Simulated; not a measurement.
# Charge state +1 of H_i (antibonding, by N) in GaN (F-43m), part 2 of 2

How does the lattice of GaN (F-43m) respond to H_i (antibonding, by N) at charge +1, and which states lie at the filling edge? The model is a cell of 54 host atoms with 1 H put in.

Plane-wave PAW DFT, r2SCAN; relaxation and single points of a defect supercell at fixed charge in a uniform background.

So far: Starting point; Relaxation, r2SCAN.

### Step 3. Levels and charges at this geometry

Level of this step: plane-wave PAW DFT, r2SCAN; single point of a charged defect supercell on the structure relaxed with r2SCAN.

This run also reports how far each state near the gap is spread.

The input, qp1.point/input.yaml:

```yaml
crystal:
  checkpoint: "../qp1.relax.run"
  host: checkpoint
total_charge: 1
basis:
  ecutwfc: 500
  xc_grid: 2
hamiltonian:
  xc: r2scan
kpoints:
  mp_grid: { grid: [2, 2, 2], shift: [0.5, 0.5, 0.5] }
scf:
  occupations: { method: fixed }
  max_iter: 80
output:
  forces: true
  eigenvalues: true
  charged_corrections:
    epsilon: 6.01
    static_epsilon: 10.56
    defect_position: [0.460735, 0.284462, 0.460735]
  eigenstates: { localisation: true }
  populations: true
  band_densities: [{ bands: [v1, v1] }, { bands: [c1, c1] }]
  write_density: true
  write_potential: true
  volumetric_format: npy
  elf: true
checkpoint:
  read: "../qp1.relax.run"
  write: "../qp1.point.run"
  compress: false
  write_wavefunctions: false
  write_every: 100000
```

On the command line:

```
> dft run input.yaml --threads 4 --pin off --max-ram 7536MiB --backend cpu --events-out ev --progress --plain --runs-dir out
```

Numbers of over 12 decimals in the logs are rounded to 6 here.

Log:

```text
[...]
Warning: the atoms were moved onto the symmetric positions of the space group found under crystal.symmetry.tolerance 1.0e-5 (fractional; [...]
Warning: checkpoint.read: the run can stay near the saved state's solution: 7 site(s) moved relative to the saved geometry (max |Δs| = 5.212e-6 fractional); [...]
crystal.checkpoint: the structure is that of <dir>, a `relax` run, at its step 7: its result, under r2scan at a charge of 1 e; 55 atoms read, 0 with a starting moment; crystal.structure_sha256 for this input is
[...]
Crystal: 55 atoms, lattice volume = 614.323 Å³
Basis set: ecut = 500 eV, 15593 PW (Γ), exchange–correlation on 144×144×144 points (8 copies of the dense FFT grid, shifted against one another)
Bands: 298, of which v1, the nominal top of the filled ones, is band 243 counted from 1 (242 counted from 0)
Symmetry: 2 space group operations
[...]
k-points: 3 of 8 (time reversal used)
[...]
SCF iter   1: F=—  HF=-112787.634854 eV  |F-HF|=—  |Δ(HF+E_count)|=         —  Δρ=1.16e-6  dr2=7.08e-9  dr2_τ=2.50e-8  ethr=3.06e-8  ⟨swp⟩=4.0  Hψ=5207  notcnv=0  defer=159
eigensolver tolerance schedule: the retry pair's looser diagonalisation over-reported the residual by 20993.40 of it (diagonalisation noise at 0.26 of the residual, at the tolerance the schedule requests for it); [...]
[...]
SCF iter   2: F=—  HF=-112787.634684 eV  |F-HF|=—  |Δ(HF+E_count)|=   1.70e-4  Δρ=7.15e-7  dr2=2.99e-9  dr2_τ=9.48e-11  ethr=1.46e-12  ⟨swp⟩=17.7  Hψ=7292  notcnv=0
SCF iter   3: F=-112787.634684 eV  HF=-112787.634684 eV  |F-HF|=5.09e-10  |Δ(HF+E_count)|=  9.31e-10  Δρ=3.70e-7  dr2=8.21e-10  dr2_τ=1.43e-10  ethr=1.00e-12  ⟨swp⟩=5.0  Hψ=4686  notcnv=0
SCF 1 converged in 3 iterations: F = -112787.634684 eV  dr2 = 8.21e-10
[...]
SCF converged after 3 iterations
Free energy (F): -112787.634684 eV
[...]
Internal energy: -112787.634684 eV  (E = F + TS)
E sigma→0 (E₀):  -112787.634684 eV
Fermi energy:    9.404574 eV
[...]
--- Forces (eV/Å), atoms counted from 1 ---
  atom   1  Ga    -0.00001389    -0.00007242    -0.00001389
  atom   2  N      0.00003278     0.00018058     0.00003278
  [... 19 atoms left out ...]
  atom  22  N     -0.00044305    -0.00013502    -0.00044305
  [... 1 atom left out ...]
  atom  24  N      0.00028108     0.00063032    -0.00046771
  [... 2 atoms left out ...]
  atom  27  Ga    -0.00006898     0.00043362    -0.00006898
  atom  28  N      0.00163533    -0.00111967     0.00163533
  atom  29  Ga    -0.00059809    -0.00006093    -0.00007290
  [... 9 atoms left out ...]
  atom  39  Ga     0.00054123    -0.00031731     0.00023664
  atom  40  N     -0.00046771     0.00063032     0.00028108
  atom  41  Ga     0.00022190    -0.00035074     0.00022190
  [... 3 atoms left out ...]
  atom  45  Ga    -0.00007290    -0.00006093    -0.00059809
  [... 9 atoms left out ...]
  atom  55  H     -0.00164390     0.00168325    -0.00164390
  max |Σ_I F_I| component: 5.25e-3 eV/Å
--- Charged-cell corrections in eV (Makov–Payne, q = +1.000 e, ε = 6.010 of the electrons, 10.560 with the ions) ---
[...]
E_corr1          = +0.407025  (monopole, q²α_M/2εL)
  F Makov-Payne    = n/a  (the rows are of the electrons' constant alone; dft place-levels tells what screens the charge)
[...]
--- Band table (eV) ---
[...]
[... further k-points left out ...]
--- Löwdin populations: 55 sites ---
  site symbol       q [e]
     0     Ga     12.1761
     1      N      5.7602
  [... 19 atoms left out ...]
    21      N      5.7675
  [... 1 atom left out ...]
    23      N      5.7675
  [... 2 atoms left out ...]
    26     Ga     12.1672
    27      N      5.7685
    28     Ga     12.1676
  [... 9 atoms left out ...]
    38     Ga     12.1863
    39      N      5.7675
    40     Ga     12.1863
  [... 3 atoms left out ...]
    44     Ga     12.1676
  [... 9 atoms left out ...]
    54      H      0.6799
  spilling = 0.002210 (of n_electrons = 486.000000)
--- Band densities, each state counted as filled ---
  window                                       electrons  max residual (eV)  cut levels
  bands: [v1, v1]                               2.000000             2.9e-9           0
  bands: [c1, c1]                               2.000000             4.1e-5           0
```

Wall time 67 s (4 threads of Arm Neoverse V1, shared host); peak memory 3.4 GiB; 4.4 min of CPU time.

The column dr2 measures how far the density is from self-consistency, as an energy; F and HF (Harris–Foulkes) agree once it is small.

States next to the filling edge at the first k-point, on the run's own zero (eigenstates.tsv). The participation number counts the atoms that a state is spread over, of 55; bands count from 0.

```csv
spin,band,energy (eV),occupation,participation,largest share on,share
both,237,8.696,2.00,31.5,N2,0.06
both,238,8.708,2.00,32.8,N18,0.04
both,239,8.925,2.00,35.1,N54,0.04
both,240,8.938,2.00,36.5,N2,0.04
both,241,9.383,2.00,32.0,N6,0.05
both,242,9.405,2.00,34.0,N42,0.04
both,243,12.277,0.00,53.6,Ga33,0.03
both,244,13.838,0.00,21.4,Ga33,0.16
both,245,14.026,0.00,50.9,Ga27,0.04
both,246,14.136,0.00,50.3,Ga7,0.03
both,247,14.157,0.00,50.9,Ga33,0.03
```

Under r2SCAN at the first k-point of a 2×2×2 shifted mesh, the highest filled state is spread over 34 of 55 atoms, and the lowest empty one, 2.87 eV above it, is spread over 54 of 55 atoms.

Valence electrons by atom (Löwdin), nearest atoms first, with the excess over far atoms of the same element, which can also hold differences between inequivalent host sites (the log counts sites from 0):

```csv
atom,distance from the centre (Å),electrons,excess
H55,0.15,0.680,-
N28,0.88,5.768,0.007
Ga45,2.02,12.168,-0.008
Ga29,2.02,12.168,-0.008
Ga27,2.03,12.167,-0.008
N40,2.41,5.767,0.006
N24,2.41,5.767,0.006
N22,2.42,5.768,0.007
```

Smooth density of the highest filled band in the ac plane at fractional y = 0.284, through the centre, with atoms of Ga and H within 0.45 Å of it.

Values in units of 1e-3 Å⁻³, 13 rows by 16 columns, each cell a mean:
```
0.7 0.7 0.1 0.1 0.0 0.3 0.8 0.3 0.1 0.1 0.2 1.1 0.7 0.1 0.1 0.0
0.7 1.4 0.9 0.2 0.0 0.3 1.0 0.9 0.3 0.0 0.3 1.2 1.7 0.7 0.1 0.1
0.3 1.7 2.7 1.0 0.2 0.2 0.7 2.2 1.7 0.4 0.4 0.7 2.7 2.6 0.7 0.3
2.1 0.4 1.1 1.1 0.4 1.8 0.5 0.8 1.6 0.6 2.1 1.3 0.6 1.7 1.0 1.2
2.1 1.1 0.2 0.2 0.1 0.6 0.7 0.2 0.3 0.2 0.7 2.2 0.7 0.2 0.3 0.2
0.6 1.1 0.5 0.1 0.0 0.2 0.5 0.2 0.0 0.0 0.2 0.9 1.0 0.2 0.0 0.1
0.6 2.1 2.0 0.6 0.1 0.2 0.8 1.2 0.3 0.1 0.2 1.0 2.4 1.5 0.3 0.1
0.8 0.4 1.3 1.1 0.7 0.7 0.2 0.6 1.0 0.3 0.6 0.5 0.7 1.5 0.7 0.8
3.0 0.8 0.2 0.4 0.2 1.8 1.0 0.2 0.4 0.2 0.5 1.9 0.3 0.3 0.3 0.4
0.5 0.8 0.3 0.0 0.0 0.2 0.7 0.4 0.1 0.0 0.1 0.4 0.4 0.1 0.0 0.1
1.0 2.8 2.3 0.6 0.1 0.3 1.1 1.6 0.7 0.1 0.2 1.1 2.1 1.1 0.2 0.1
0.4 1.5 3.4 1.9 0.5 0.5 0.4 1.9 2.1 0.7 0.7 0.4 1.7 2.4 0.7 0.5
3.2 0.5 0.8 1.2 0.4 3.0 1.1 0.4 1.1 0.5 2.2 2.4 0.4 0.8 0.6 0.8
```
Columns run along a (9.5 Å), rows up along c (9.5 Å). Atoms in or near the plane, at fractional coordinates: Ga at (0.00, 0.00), Ga at (0.00, 0.33), Ga at (0.00, 0.67), Ga at (0.33, 0.00), Ga at (0.32, 0.32), Ga at (0.32, 0.68), Ga at (0.67, 0.00), Ga at (0.68, 0.32), Ga at (0.67, 0.67), H at (0.47, 0.47).

Smooth density of the lowest empty band in the ac plane at fractional y = 0.284, through the centre, with atoms of Ga and H within 0.45 Å of it.

Ten even steps from '_' (0.02 × 1e-2 Å⁻³) to '@' (1.12 × 1e-2 Å⁻³), each cell a mean:
```
--::======------==--::====--::::----::::------::::----
::::::--==========--::::----------::::....::----------
....__..::--====--::......::::----::..______..::----::
..________::--====::________..::--::..________..::--::
::__________::====::..________..----::__________..----
--..________..::----::________..::--::..________..::--
..::..______..::::..--::..____....::..::..______....::
__..--::....::--==..--==--......::::__..::::......::::
::::------::----====--====--::::----::::------::::::--
::..::::------------::------------::::..::::----------
....__....::------::......::------::..____....::----::
..________..--==--::..----::::------..________..------
::..________::====--::==@@**::::====::__________::--==
==::________..==++==--::==++::::--++==::________..--==
::--::..____..----====--::......--==----::..____..::::
__..==--::::::--::__--++--::::::--==..__----::::::----
--::==============::--++++==------====::--====----====
::::::--====++++==--::--======--------::::--========--
....__..::--======::......::------::....__..::--====--
..________..--====::________..::----..________::--==--
::__________::====--..________..----::__________::====
--..________..--====::________..::----..________..--==
::::::______..::::::--::..____..::::::::..______..::::
__..----::..::----__..----::....::::__..::::....::::::
```
Columns run along a (9.5 Å), rows up along c (9.5 Å). Atoms in or near the plane, at fractional coordinates: Ga at (0.00, 0.00), Ga at (0.00, 0.33), Ga at (0.00, 0.67), Ga at (0.33, 0.00), Ga at (0.32, 0.32), Ga at (0.32, 0.68), Ga at (0.67, 0.00), Ga at (0.68, 0.32), Ga at (0.67, 0.67), H at (0.47, 0.47).

Valence density in the ac plane at fractional y = 0.284, through the centre, with atoms of Ga and H within 0.45 Å of it. It is the smooth field of the valence electrons, not physical close to the nuclei.

Ten steps, logarithmic in the rise over the least value, from '0' (0 e/Å³) to '9' (10 e/Å³), each cell a mean:
```
675310014675210013675310013
333210001333210001333210001
122210000122210000122210000
112211111112211000112211000
122222222222221122122221122
422222346532222234432222234
853212258963211247863212247
985211136984211137985211137
675210013554210013675310013
333210001232200001233210001
122210000122210000122210000
112211000134431000112211000
122221111124653111112221112
422222233323553223332222234
853222357642233235763222247
985211248974211125996311137
775310125874210013686410014
333210002343210001244310001
122210000122210000122210000
112211000112211000112211000
122222122122221112112222122
432222234432222234422222234
863222247863212247853212247
985211137985211137985211137
```
Columns run along a (9.5 Å), rows up along c (9.5 Å). Atoms in or near the plane, at fractional coordinates: Ga at (0.00, 0.00), Ga at (0.00, 0.33), Ga at (0.00, 0.67), Ga at (0.33, 0.00), Ga at (0.32, 0.32), Ga at (0.32, 0.68), Ga at (0.67, 0.00), Ga at (0.68, 0.32), Ga at (0.67, 0.67), H at (0.47, 0.47).

From the caveats of place-levels on the r2SCAN run of this state at a 2×2×2 shifted mesh, each cut to its opening words:

- charge +1: it parts from the run at its places by a charge that spreads by about 3.5 Å along one vector (1.3 Å or more is wide), by its potential at epsilon 6.01, taken [...]

### Step 4. Outcome

```
charge                                                                 : +1
total moment                                                           : none, the run has no spin polarisation
energy gained in the first finished relaxation of this state as set up : 2.65 eV, from the start as set up
largest displacement from the places given at the start                : 0.15 Å
neighbours of H55                                                      : N 1.03, Ga 2.06, Ga 2.06, Ga 2.06, N 2.31, N 2.32, N 2.32 Å
highest filled state at the first k-point                              : spread over 34 of 55 atoms
lowest empty state at the first k-point                                : 2.87 eV above it, spread over 54 of 55 atoms
```

What this shows: At charge +1 the cell relaxes by 2.65 eV from its start (a figure that depends in part on that start) in its first finished relaxation; after the last one (r2SCAN) atoms stand up to 0.15 Å from the places given at the start; at the first k-point the highest filled state is spread over 34 of 55 atoms and the lowest empty one lies 2.87 eV above it. place-levels (r2SCAN) holds charge +1 at 0 μB, and puts (+1/0) at 2.21 eV (with band filling) above the valence top, with a gap of 2.17 eV. The energy fell by 2.651 eV from the randomly displaced start; against the sites as typed, H55 ends farthest off, by 0.15 Å, once the mean shift is taken out. Against a neutral run at the same places, place-levels reads the difference in charge as wide (3.49 Å where it is widest against the cell, wide from 1.35 Å); the carrier so read can be that of either run. Keep in mind: r2SCAN makes the gap too small and tends to spread out bound carriers.

[Logs are printed without paths, hosts, clocks, repeated set-up lines and the standing remarks that a program may print on its own settings, such as how far it seeks lower states.]

[Hosts, paths, dates, database ids (printed as entryN), source tags and the programs' standing remarks are cut or masked in the printed files.]

[A defect's name tells the site on which it was built; relaxed atoms can leave that site.]

[For some hosts the program warned that the k-mesh of the response run may be too coarse for force constants and the static dielectric constant; such warnings are not shown here.]
